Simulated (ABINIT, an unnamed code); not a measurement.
# Quasiparticle gap of MoSe2 (P6_3/mmc) in ABINIT, part 2 of 2

Aim: the G0W0 gap of MoSe2 (P6_3/mmc) on PBE, step by step.

ABINIT 10.8.3; PBE and many-body steps on it, plane waves. Known limits of the many-body steps: not at the basis limit; exchange with frozen shells missing; no spin-orbit coupling; coarse k mesh.

So far. Step 2 (Ground state): The gap is indirect, with the least direct gap 0.49 eV higher. Step 3 (Empty states on the mesh, 3×3×1 mesh, 168 bands): On this mesh the gap is 0.883 eV.

The database entry behind the starting cell has ideal inner coordinates that were not refined, so it need not match the best structure at ambient conditions.

## (4) Screening, 3×3×1 mesh, 154 bands, screening to 119.7 eV

The RPA dielectric matrix is built and inverted for each q.

This step: RPA screening on PBE, plane waves, norm-conserving pseudopotentials.

Contents of run.abi:

```
acell 3*1.0 Angstrom
rprim 
  3.287999999975 0.000000000006 0.000000000000
  -1.643999999993 2.847491527619 0.000000000000
  0.000000000000 0.000000000000 12.900000000000
ntypat 2
znucl 42 34
natom 6
typat 1 1 2 2 2 2
xred 
  0.333333333333 0.666666666667 0.250000000000
  0.666666666667 0.333333333333 0.750000000000
  0.333333333333 0.666666666667 0.625000000000
  0.666666666667 0.333333333333 0.125000000000
  0.333333333333 0.666666666667 0.875000000000
  0.666666666667 0.333333333333 0.375000000000
pp_dirpath "pseudos"
pseudos "Mo.upf, Se.upf"
ecut 39
ngkpt 3 3 1
nshiftk 1
shiftk 0 0 0
kptopt 1
chksymbreak 0
istwfk *1
occopt 1
irdwfk 1
optdriver 3
nband 154
ecuteps 4.4
inclvkb 2
awtr 1
symchi 1
indata_prefix "in"
outdata_prefix "out"
tmpdata_prefix "tmp"
```

Command:

```bash
> OMP_NUM_THREADS=1 mpirun -n 8 abinit run.abi > log
```

Numbers of over 12 decimals in the logs are rounded to 6 here.

The program printed:

```text
.Version 10.8.3 of ABINIT. v10.8.2 released Aug 2026.

 Symmetries : space group P6_3/m m c (#194); Bravais hP (primitive hexag.)
[... echo of the input left out ...]
== DATASET  1 ==================================================================
-   mpi_nproc: 8, omp_nthreads: 1 (-1 if OMP is not activated)

--- !DatasetInfo
iteration_state: {dtset: 1, }
dimensions: {natom: 6, nkpt: 3, mband: 154, nsppol: 1, nspinor: 1, nspden: 1, mpw: 9531, }
cutoff_energies: {ecut:  39.0, pawecutdg:  -1.0, }
electrons: {nelect:   9.20000000E+01, charge:   0.00000000E+00, occopt:   1.00000000E+00, tsmear:   1.00000000E-02, }

 SCREENING: Calculation of the susceptibility and dielectric matrices

 Based on a program developped by R.W. Godby, V. Olevano, G. Onida, and L. Reining.
 Incorporated in ABINIT by V. Olevano, G.-M. Rignanese, and M. Torrent.
.Using double precision arithmetic ; gwpc =  8

[... cell and pseudopotentials left out ...]
--------------------------------------------------------------------------------

 ==== K-mesh for the wavefunctions ====
 Number of points in the irreducible wedge :     3
[... list of points left out ...]
 Together with 24 symmetry operations and time-reversal symmetry
 yields     9 points in the full Brillouin Zone.

 ==== Q-mesh for the screening function ====
 Number of points in the irreducible wedge :     3
[... list of points left out ...]
 Together with 24 symmetry operations and time-reversal symmetry
 yields     9 points in the full Brillouin Zone.

 setmesh: FFT mesh size selected  =    24x   24x   96
          total number of points  =        55296

 vcoul_init : cutoff-mode = AUXILIARY_FUNCTION
 q-points for optical limit:   1
     1)      0.000010    0.000020    0.000030

- screening: taking advantage of time-reversal symmetry
- Maximum band index for partially occupied states nbvw = 46
- Remaining bands to be divided among processors   nbcw = 108
- Number of bands treated by each node ~13

 Number of electrons calculated from density =   92.0000; Expected =   92.0000
 average of density, n =  0.112877
 r_s =    1.2836
 omega_plasma =   32.4085 [eV]

 calculating chi0 at frequencies [eV] :
  1    0.000000E+00    0.000000E+00
  2    0.000000E+00    3.240852E+01

--------------------------------------------------------------------------------
  q-point number  1        q = ( 0.000000, 0.000000, 0.000000) [r.l.u.]
--------------------------------------------------------------------------------
[... chi0 elements left out ...]
 For q-point:  0.000010 0.000020 0.000030
  dielectric constant =  18.6667
  dielectric constant without local fields =  21.0134

  Average fulfillment of the sum rule on Im[epsilon] for q-point    1 :     53.99  [%]
[... wings left out ...]
  q-point number  2        q = ( 0.333333, 0.000000, 0.000000) [r.l.u.]
--------------------------------------------------------------------------------
[... chi0 elements left out ...]
  Average fulfillment of the sum rule on Im[epsilon] for q-point    2 :     50.93  [%]

 [... 1 further q-points ...]
```

This step gave:

* ε∞ with local fields, on this mesh, along the program's q direction: 18.67
* the same without local fields: 21.01
* plasma frequency: 32.41 eV
* plane waves in the screening matrix: 341

Local fields lower ε∞ by 11 %. On a Γ-centred mesh this coarse the value itself is usually too large, while a short band sum pulls it down.

## (5) Self-energy, 3×3×1 mesh, 154 bands, screening to 119.7 eV

The self-energy is evaluated for the states that the input lists, and the levels follow from it, in one-shot runs by the linearised quasiparticle equation.

This step: G0W0 on PBE, plane waves, norm-conserving pseudopotentials.

Edit run.abi of step 4 so:

```diff
@@ -27,8 +27,17 @@
 irdwfk 1
-optdriver 3
+optdriver 4
 nband 154
+gwcalctyp 0
+ecutsigx 39
+symsigma 1
+nkptgw 2
+kptgw 
+  0.0000000000 0.0000000000 0.0000000000
+  0.3333333333 0.3333333333 0.0000000000
+bdgw 
+  45 48
+  45 48
 ecuteps 4.4
-inclvkb 2
-awtr 1
-symchi 1
+irdscr 1
+ppmodel 1
 indata_prefix "in"
```

The program printed:

```text
.Version 10.8.3 of ABINIT. v10.8.2 released Aug 2026.

 Symmetries : space group P6_3/m m c (#194); Bravais hP (primitive hexag.)
[... echo of the input left out ...]
== DATASET  1 ==================================================================
-   mpi_nproc: 8, omp_nthreads: 1 (-1 if OMP is not activated)

--- !DatasetInfo
iteration_state: {dtset: 1, }
dimensions: {natom: 6, nkpt: 3, mband: 154, nsppol: 1, nspinor: 1, nspden: 1, mpw: 9531, }
cutoff_energies: {ecut:  39.0, pawecutdg:  -1.0, }
electrons: {nelect:   9.20000000E+01, charge:   0.00000000E+00, occopt:   1.00000000E+00, tsmear:   1.00000000E-02, }

 SIGMA: Calculation of the GW corrections

 Based on a program developped by R.W. Godby, V. Olevano, G. Onida, and L. Reining.
 Incorporated in ABINIT by V. Olevano, G.-M. Rignanese, and M. Torrent.
.Using double precision arithmetic ; gwpc =  8

[... cell and pseudopotentials left out ...]
--------------------------------------------------------------------------------

 ==== K-mesh for the wavefunctions ====
 Number of points in the irreducible wedge :     3
[... list of points left out ...]
 Together with 24 symmetry operations and time-reversal symmetry
 yields     9 points in the full Brillouin Zone.

 ==== Q-mesh for screening function ====
 Number of points in the irreducible wedge :     3
[... list of points left out ...]
 Together with 24 symmetry operations and time-reversal symmetry
 yields     9 points in the full Brillouin Zone.

 vcoul_init : cutoff-mode = AUXILIARY_FUNCTION
 q-points for optical limit:   1
     1)      0.000010    0.000020    0.000030
 setmesh: FFT mesh size selected  =    32x   32x  144
          total number of points  =       147456

 Number of electrons calculated from density =   92.0000; Expected =   92.0000
 average of density, n =  0.112877
 r_s =    1.2836
 omega_plasma =   32.4085 [eV]

 === KS Band Gaps ===
  >>>> For spin  1
   Minimum direct gap =   1.3759 [eV], located at k-point      :   0.3333  0.3333  0.0000
   Fundamental gap    =   0.8834 [eV], Top of valence bands at :   0.0000  0.0000  0.0000
                                       Bottom of conduction at :   0.3333  0.3333  0.0000
 SIGMA fundamental parameters:
 PLASMON POLE MODEL  1
 number of plane-waves for SigmaX                 9531
 number of plane-waves for SigmaC and W            341
 number of plane-waves for wavefunctions          9531
 number of bands                                   154
 number of independent spin polarizations            1
 number of spinorial components                      1
 number of k-points in IBZ                           3
 number of q-points in IBZ                           3
 number of symmetry operations                      24
 number of k-points in BZ                            9
 number of q-points in BZ                            9
 number of frequencies for dSigma/dE                 9
 frequency step for dSigma/dE [eV]                0.25
 number of omega for Sigma on real axis              0
 max omega for Sigma on real axis  [eV]           0.00
 zcut for avoiding poles [eV]                     0.10

 EPSILON^-1 parameters (SCR file):
 dimension of the eps^-1 matrix on file            341
 dimension of the eps^-1 matrix used               341
 number of plane-waves for wavefunctions          9531
 number of bands                                   154
 number of q-points in IBZ                           3
 number of frequencies                               2
 number of real frequencies                          1
 number of imag frequencies                          1

 matrix elements of self-energy operator (all in [eV])

 Perturbative Calculation

--- !SelfEnergy_ee
iteration_state: {dtset: 1, }
kpoint     : [   0.000,    0.000,    0.000, ]
spin       : 1
KS_gap     :    2.404
QP_gap     :    2.509
Delta_QP_KS:    0.105
data: !SigmaeeData |
     Band     E0 <VxcDFT>   SigX SigC(E0)      Z dSigC/dE  Sig(E)    E-E0       E
       45   7.224 -14.273 -17.960   2.595   0.799  -0.251 -15.146  -0.873   6.351
       46   8.099 -16.731 -17.948   1.367   0.783  -0.278 -16.614   0.118   8.216
       47  10.503 -15.998 -12.335  -3.381   0.793  -0.261 -15.775   0.223  10.726
       48  10.503 -15.998 -12.335  -3.381   0.793  -0.261 -15.775   0.223  10.726

--- !SelfEnergy_ee
iteration_state: {dtset: 1, }
kpoint     : [   0.333,    0.333,    0.000, ]
spin       : 1
KS_gap     :    1.376
QP_gap     :    2.060
Delta_QP_KS:    0.684
data: !SigmaeeData |
     Band     E0 <VxcDFT>   SigX SigC(E0)      Z dSigC/dE  Sig(E)    E-E0       E
       45   7.434 -16.193 -17.607   1.646   0.781  -0.281 -16.012   0.181   7.615
       46   7.606 -16.671 -18.081   1.660   0.780  -0.282 -16.476   0.195   7.802
       47   8.982 -17.492 -12.803  -3.553   0.774  -0.292 -16.613   0.880   9.862
       48   8.982 -17.492 -12.803  -3.553   0.774  -0.292 -16.613   0.880   9.862

== END DATASET(S) ==============================================================
================================================================================

 -outvars: echo values of variables after computation  --------
           etotal      0.0000000000E+00
            nband         154
             nkpt           3
          spgroup         194
 [... the other variables as echoed above ...]

 Calculation completed.
```

This step gave:

| Quantity | Value |
| --- | --- |
| G0W0 gap on the points computed | 1.646 eV |
| starting gap on the mesh | 0.8833 eV |
| k of the valence top | 0, 0, 0 |
| k of the conduction bottom | 0.3333, 0.3333, 0 |
| Z at the valence top | 0.783 |
| Z at the conduction bottom | 0.774 |
| least direct G0W0 gap on the computed points | 2.060 eV |

The gap on the mesh goes from 0.88 eV to 1.65 eV, a correction of +0.76 eV.

Limits: finite bands, cutoff and mesh; exchange with frozen shells missing; no spin-orbit coupling; coarse k mesh. v1 is the top filled band, c1 the lowest empty one. The levels before and after the correction (eV, zero at the valence-band top of each column):

```csv
,conduction bottom,valence top
Kohn-Sham,0.88,0.00
G0W0,1.65,0.00
```

```csv
,level,energy (eV)
Kohn-Sham,Γ v2,-0.875
Kohn-Sham,Γ v1,0.000
Kohn-Sham,Γ c1-c2,2.404
Kohn-Sham,(0.333 0.333 0) v2,-0.665
Kohn-Sham,(0.333 0.333 0) v1,-0.493
Kohn-Sham,(0.333 0.333 0) c1-c2,0.883
G0W0,Γ v2,-1.865
G0W0,Γ v1,0.000
G0W0,Γ c1-c2,2.510
G0W0,(0.333 0.333 0) v2,-0.601
G0W0,(0.333 0.333 0) v1,-0.414
G0W0,(0.333 0.333 0) c1-c2,1.646
```

## (7) Outcome

- PBE gap: 0.88 eV, indirect
- G0W0 gap on the mesh: 1.65 eV
- GW settings: 3×3×1 mesh, 154 bands, screening to 119.7 eV, Godby-Needs plasmon pole
- known limits: not at the basis limit; exchange with frozen shells missing; no spin-orbit coupling; coarse k mesh

**Reading.** G0W0 moves the gap on the mesh from 0.88 eV to 1.65 eV (+0.76 eV), with Z of 0.78 and 0.77 at the edges. Local fields lower the RPA ε∞ on this mesh from 21.01 to 18.67; a Γ-centred mesh this coarse tends to raise both, most where the direct gap is narrow, while a short band sum lowers them. Only 2 of the mesh's irreducible points were corrected, so a valley elsewhere could overtake. Bands and cutoff are finite, so the gap is not at the basis limit. The miss can reach some tenths of an eV and take either sign; the mesh is an error of its own. In the G0W0 run levels were corrected at 2 k points alone, so a gap called «on the mesh» is the least over those, and an edge elsewhere would be missed. The 3×3×1 mesh is coarse for this cell, which bears on the long-range parts of exchange and screening. The norm-conserving file of at least one element keeps a d shell over frozen s and p shells of the same row. Exchange with those shells is missing from the self-energy, an error of 0.3 to 0.9 eV in cases checked, whose sign depends on which edge lies on those atoms. The many-body steps are scalar-relativistic: spin-orbit coupling is not in them.

[Paths, hosts, dates, memory and timing lines, banners, echoed tables and standing remarks are left out of the program output.]

[Logs are printed without paths, hosts, clocks, repeated set-up lines and the standing remarks that a program may print on its own settings, such as how far it seeks lower states.]

[Runs of the session that timed out or met a known fault of the program may be left out.]

[Hosts, paths, dates, database ids (printed as entryN), source tags and the programs' standing remarks are cut or masked in the printed files.]

[G0W0 gaps are taken among the corrected bands and points alone; a level outside them can change the order at an edge.]

[Where the unnamed code stands beside ABINIT at settings called matched, ABINIT's density can come from a denser mesh and the files from another edition; pairs whose starting gaps differed by over 0.03 eV were left out, so agreement reads better than it is.]
